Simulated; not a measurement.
# The self-interstitial N_i (4-fold void) in Si3N4 (P6_3/m) at charge 0, part 2 of 2

Aim: the structure, spin and electronic states of N_i (4-fold void) in Si3N4 (P6_3/m) with charge 0. The model is a cell of 126 host atoms with 1 N put in.

Plane-wave PAW DFT, PBEsol; relaxation and single points of a defect supercell.

So far: The starting structure; Relaxing the atoms, PBEsol.

## 2. Relaxing the atoms, PBEsol (continued)

Level of this step: plane-wave PAW DFT, PBEsol; relaxation of all atoms of a defect supercell; PAW set soft_1.

Step by step:

```
step  energy less that of the first step (eV)  largest force component (eV/Å)
   1                                   0.0000                          2.8551
   2                                  -3.3229                          2.0485
   3                                  -5.4359                          1.4433
   4                                  -5.7525                          1.1685
   5                                  -5.9075                          1.1068
   6                                  -6.2381                          1.1420
   7                                  -6.2648                          2.4514
   8                                  -6.3185                          0.8458
   9                                  -6.2770                          0.8503
  10                                  -6.4049                          0.2103
  11                                  -6.4132                          0.0484
  12                                  -6.4141                          0.0301
  13                                  -6.4143                          0.0175
```

Relaxation step 9 was tried and not accepted.

The atoms that moved most (Å, from the sites as typed, ahead of the random displacement, the mean shift of all atoms taken out):

```
atom      dx      dy      dz  length
N127   0.150   0.362   0.274   0.478
 N35  -0.078  -0.304  -0.002   0.314
 Si2  -0.218   0.181  -0.002   0.283
 N29   0.147   0.020  -0.093   0.175
 N71   0.145   0.020   0.088   0.171
 N20  -0.101   0.085  -0.002   0.132
 Si5   0.079  -0.020  -0.096   0.126
Si47   0.078  -0.020   0.091   0.122
```

The largest force component ends at 0.0175 eV/Å, within the tolerance of 0.02 eV/Å. The energy fell by 6.41 eV, counted from the randomly displaced start.

Neighbours of N127 at the end:

| atom | distance (Å) |
| --- | --- |
| N35 | 1.490 |
| Si2 | 1.991 |
| N71 | 2.462 |
| N29 | 2.464 |
| Si47 | 2.526 |
| Si5 | 2.527 |
| Si11 | 2.540 |
| N25 | 2.605 |

Among the atoms that came to bonding distance: N35–N127 1.49 Å (from 2.21).

## 3. Single point on the relaxed structure

The relaxed structure is kept and the sampling changed to a 2×2×2 shifted mesh. This run also reports how far each state near the gap is spread, and the spin density at the nuclei.

The sampling is now a 2×2×2 shifted mesh.

File q0_M1.point/input.yaml:

```yaml
crystal:
  checkpoint: "../q0_M1.relax.run"
  host: checkpoint
basis:
  ecutwfc: 420
  xc_grid: 2
hamiltonian:
  xc: pbesol
  pseudopotentials: { kind: paw, paw: { folder: soft_1 }, xc_functional: pbe }
kpoints:
  mp_grid: { grid: [2, 2, 2], shift: [0.5, 0.5, 0.5] }
magnetization:
  spin_polarized: true
  initial_magnetization: 1
  spin_locking: { lock_magnetization: hard }
scf:
  occupations: { method: fermi_dirac, width: 0.01 }
  max_iter: 100
output:
  forces: true
  eigenvalues: true
  charged_corrections:
    epsilon: [4.29, 4.29, 4.37]
    static_epsilon: [8.29, 8.29, 8.25]
    defect_position: [0.353657, 0.639349, 0.218405]
  eigenstates: { localisation: true }
  populations: true
  efg: {}
checkpoint:
  read: "../q0_M1.relax.run"
  write: "../q0_M1.point.run"
  compress: false
  write_wavefunctions: false
  write_every: 100000
```

Launch:

```bash
dft run input.yaml --threads 4 --pin off --max-ram 15073MiB --backend cpu --events-out ev --progress --plain --runs-dir out
```

Numbers of over 12 decimals in the logs are rounded to 6 here.

What it wrote:

```text
[...]
crystal.checkpoint: the structure is that of <dir>, a `relax` run, at its step 13: its result, under pbesol at a charge of 0 e; 127 atoms read, 0 with a starting moment; crystal.structure_sha256 for this input is
[...]
Crystal: 127 atoms, lattice volume = 1318.628 Å³
Basis set: ecut = 420 eV, 25805 PW (Γ), exchange–correlation on 180×180×120 points (8 copies of the dense FFT grid, shifted against one another)
Bands: 418, of which v1, the nominal top of the filled ones, is band 291 counted from 1 (290 counted from 0)
Symmetry: 1 space group operations
[...]
k-points: 4 of 8 (time reversal used)
[...]
Stability of the state it starts from, as read at its close in the collinear treatment: not read negative (Ritz values of 1 − χ₀K, real part plus size of imaginary part, from 0.94 to 1.2, by its mixing steps under no symmetry); [...]
Starting moments: Σ|m| = 1 μB on 127 of 127 sites; this step starts from the density that it was given
[...]
iter 1 solved again at ethr=3.70e-8 eV; its pass at ethr=3.10e-3 eV (dr2=2.15e-4 eV) is discarded
[...]
SCF iter   4: F=-61337.629166 eV  HF=-61337.629166 eV  |F-HF|=1.66e-8  |Δ(HF+E_count)|=   5.97e-8  Δρ=6.33e-7 (↑6.28e-7 ↓6.33e-7)  dr2=2.61e-8  dr2_m=7.18e-10  M=1.000 μB ∫|m|=1.103 μB  ethr=1.72e-11  ⟨swp⟩=11.1  Hψ=12213  notcnv=0
SCF 1 converged in 4 iterations: F = -61337.629166 eV  dr2 = 2.61e-8
[...]
SCF converged after 4 iterations
Magnetization: 1.0000 μB (291.0000 up, 290.0000 down)
Absolute magnetization: 1.1044 μB (∫|ρ↑−ρ↓|, with the PAW one-centre terms)
[...]
Per-site moments (μB) at R_I (Å): [(-5.925545829834432e-6, 0.714403), (-0.00336501, 0.723124), (-5.017901825592034e-5, 0.716503), [... 124 left out ...]
Free energy (F): -61337.629166 eV
[...]
Internal energy: -61337.629166 eV  (E = F + TS)
E sigma→0 (E₀):  -61337.629166 eV
Fermi energy:    9.156678 (↑ 10.409573, ↓ 9.156678) eV
[...]
--- Forces (eV/Å), atoms counted from 1 ---
  atom   1  Si     0.00201349    -0.00118885    -0.00124138
  atom   2  Si     0.01691557    -0.01127152    -0.00290634
  [... 2 atoms left out ...]
  atom   5  Si     0.00010189     0.00571605    -0.00104222
  [... 1 atom left out ...]
  atom   7  Si     0.00252295     0.00483045     0.00108813
  [... 3 atoms left out ...]
  atom  11  Si     0.00020374    -0.00200931    -0.00319245
  [... 13 atoms left out ...]
  atom  25  N     -0.00357349    -0.00529489     0.00065681
  [... 3 atoms left out ...]
  atom  29  N     -0.00085364    -0.00214544    -0.00047386
  [... 5 atoms left out ...]
  atom  35  N      0.00673321     0.00615083    -0.00097083
  [... 11 atoms left out ...]
  atom  47  Si     0.00952307     0.00247301     0.00326340
  [... 23 atoms left out ...]
  atom  71  N      0.00996355    -0.00095959     0.00419029
  [... 55 atoms left out ...]
  atom 127  N     -0.01981573     0.00005642    -0.00115954
  max |Σ_I F_I| component: 2.48e-5 eV/Å
--- PAW observables at the nuclei: V_zz in 10²¹ V/m², potentials from the cell's mean, atoms counted from 1 ---
  [... 2 lines on atoms farther from the defect left out ...]
  atom   2  Si V_zz =    +0.532233   η = 0.1535   by run symmetry: allowed
            electrostatic potential = -1359.644392 V   contact ρ = 12819.547568 e/Å³   contact ρ_s (e/Å³): all electrons -0.129209, valence -0.132358
  [... 4 lines on atoms farther from the defect left out ...]
  atom   5  Si V_zz =    +3.907232   η = 0.3280   by run symmetry: allowed
[...]
atom   7  Si V_zz =    +1.074176   η = 0.2165   by run symmetry: allowed
[...]
atom  11  Si V_zz =    +3.967101   η = 0.3238   by run symmetry: allowed
[...]
atom  25  N  V_zz =    -5.249176   η = 0.1436   by run symmetry: allowed
[...]
atom  29  N  V_zz =    -4.170954   η = 0.0928   by run symmetry: allowed
[...]
atom  35  N  V_zz =    +4.130526   η = 0.2764   by run symmetry: allowed
[...]
atom  47  Si V_zz =    +3.901560   η = 0.3278   by run symmetry: allowed
[...]
atom  71  N  V_zz =    -4.163393   η = 0.0930   by run symmetry: allowed
[...]
atom 127  N  V_zz =   -13.482033   η = 0.5581   by run symmetry: allowed
[...]
--- Band table (eV; the first three rows and the last of 8) ---
[...]
[... further k-points left out ...]
--- Löwdin populations: 127 sites ---
  site symbol       q [e]    m [muB]
     0     Si      2.6459    -0.0001
     1     Si      2.6889    -0.0154
  [... 2 atoms left out ...]
     4     Si      2.6603     0.0127
  [... 1 atom left out ...]
     6     Si      2.6454     0.0000
  [... 3 atoms left out ...]
    10     Si      2.6562    -0.0023
  [... 13 atoms left out ...]
    24      N      5.8910    -0.0024
  [... 3 atoms left out ...]
    28      N      5.8784     0.0515
  [... 5 atoms left out ...]
    34      N      5.5108    -0.0008
  [... 11 atoms left out ...]
    46     Si      2.6602     0.0128
  [... 23 atoms left out ...]
    70      N      5.8782     0.0522
  [... 55 atoms left out ...]
   126      N      5.4072     0.8374
  spilling = 0.014064 (of n_electrons = 581.000000)
```

Run time: 6.6 min. Hardware: 4 threads of Arm Neoverse V2, shared host; peak memory 9.8 GiB.

Under PBEsol at a 2×2×2 shifted mesh the largest force component on this structure is 0.02 eV/Å.

From eigenstates.tsv, first k-point; energies on the run's zero. The participation number counts the atoms that a state is spread over, of 127; bands count from 0.

```
spin  band  energy (eV)  occupation  participation  largest share on  share
down   284        7.705        1.00           59.4               N61   0.04
down   285        7.818        1.00           26.6               N64   0.08
down   286        7.875        1.00           33.6               N19   0.10
down   287        7.924        1.00           49.7               N61   0.05
down   288        8.090        1.00            7.7               N20   0.31
down   289        8.549        1.00            3.6              N127   0.51
down   290        9.763        0.00            2.2              N127   0.66
down   291       12.606        0.00           55.1               Si5   0.05
down   292       12.640        0.00           57.1               N35   0.05
down   293       12.767        0.00          106.0              Si48   0.02
down   294       12.800        0.00           84.6              Si11   0.03
  up   285        7.816        1.00           27.4               N64   0.08
  up   286        7.864        1.00           37.4               N19   0.09
  up   287        7.912        1.00           47.3               N61   0.06
  up   288        8.078        1.00            9.2               N20   0.28
  up   289        8.165        1.00            4.0              N127   0.47
  up   290        8.255        1.00            5.2              N127   0.42
  up   291       12.553        0.00           29.9               N35   0.10
  up   292       12.616        0.00           72.0              Si47   0.04
  up   293       12.763        0.00          105.0              Si48   0.02
  up   294       12.787        0.00           97.9              Si95   0.03
  up   295       12.986        0.00           86.8               N35   0.03
```

Under PBEsol at the first k-point of a 2×2×2 shifted mesh, the highest filled state is spin down, spread over 4 of 127 atoms, and the lowest empty one, 1.21 eV above it, is spin down, spread over 2 of 127 atoms.

Löwdin populations of the atoms near the centre, and their excess over far atoms of the same element, which can also hold differences between inequivalent host sites (the log counts sites from 0):

```
atom  distance from the centre (Å)  electrons  excess
N127                          0.48      5.407  -0.495
 N35                          1.90      5.511  -0.392
 Si2                          1.93      2.689   0.044
 N25                          2.29      5.891  -0.011
 N29                          2.38      5.878  -0.024
 Si5                          2.67      2.660   0.016
 N71                          2.71      5.878  -0.024
Si11                          2.84      2.656   0.012
```

The largest moments in the atoms' spheres: N127 0.44, N71 0.04, N29 0.04, Si47 0.00, Si5 0.00, N38 0.00 μB.

Contact couplings A = (2/3) μ0 ge μB gN μN ρs / (2S h), for each element's most abundant magnetic isotope:

```csv
atom,isotope,distance from the centre (Å),contact spin density (e/Å³),A (MHz)
Si47,29Si,2.97,0.380,-50.1
Si5,29Si,2.67,0.377,-49.7
Si2,29Si,1.93,-0.129,17.0
N127,14N,0.48,0.321,15.4
N35,14N,1.90,-0.0807,-3.9
Si44,29Si,3.90,-0.0191,2.5
Si86,29Si,3.47,-0.0189,2.5
Si89,29Si,4.69,0.0173,-2.3
Si59,29Si,5.12,0.0148,-2.0
Si17,29Si,4.96,0.0147,-1.9
```

From the caveats of place-levels on the PBEsol run of this state at a 2×2×2 shifted mesh, each cut to its opening words:

- charge 0 (1 μB): its displacements don't fall off away from the defect: farther atoms stand 0.016 Å off the host's places
- charge 0 (1 μB): flagged: stability check not made

## 4. Summary of results

| Quantity | Value |
| --- | --- |
| charge | 0 |
| total moment | 1.00 μB, locked in the input |
| energy gained in the first finished relaxation of this state as set up | 6.41 eV, from the start as set up |
| largest displacement from the places given at the start | 0.48 Å |
| neighbours of N127 | N 1.49, Si 1.99, N 2.46, N 2.46, Si 2.53, Si 2.53, Si 2.54 Å |
| highest filled state at the first k-point | spin down, spread over 4 of 127 atoms |
| lowest empty state at the first k-point | 1.21 eV above it, spin down, spread over 2 of 127 atoms |
| largest contact hyperfine coupling | -50 MHz (29Si, Si47) |

In words: At charge 0 the cell relaxes by 6.41 eV from its start (a figure that depends in part on that start) in its first finished relaxation; after the last one (PBEsol) atoms stand up to 0.48 Å from the places given at the start; at the first k-point the highest filled state is spread over 4 of 127 atoms and the lowest empty one lies 1.21 eV above it. place-levels (PBEsol) holds charge 0 at 1 μB, and puts (+1/0) at 0.63 eV and (0/−1) at 1.22 eV above the valence top, with a gap of 4.19 eV. The energy fell by 6.414 eV from the randomly displaced start; against the sites as typed, N127 ends farthest off, by 0.48 Å, once the mean shift is taken out. Limits: the images are only 8.7 Å apart; PBEsol makes the gap too small and tends to spread out bound carriers.

[Logs are printed without paths, hosts, clocks, repeated set-up lines and the standing remarks that a program may print on its own settings, such as how far it seeks lower states.]

[Hosts, paths, dates, database ids (printed as entryN), source tags and the programs' standing remarks are cut or masked in the printed files.]

[A defect's name tells the site on which it was built; relaxed atoms can leave that site.]

[For some hosts the program warned that the k-mesh of the response run may be too coarse for force constants and the static dielectric constant; such warnings are not shown here.]
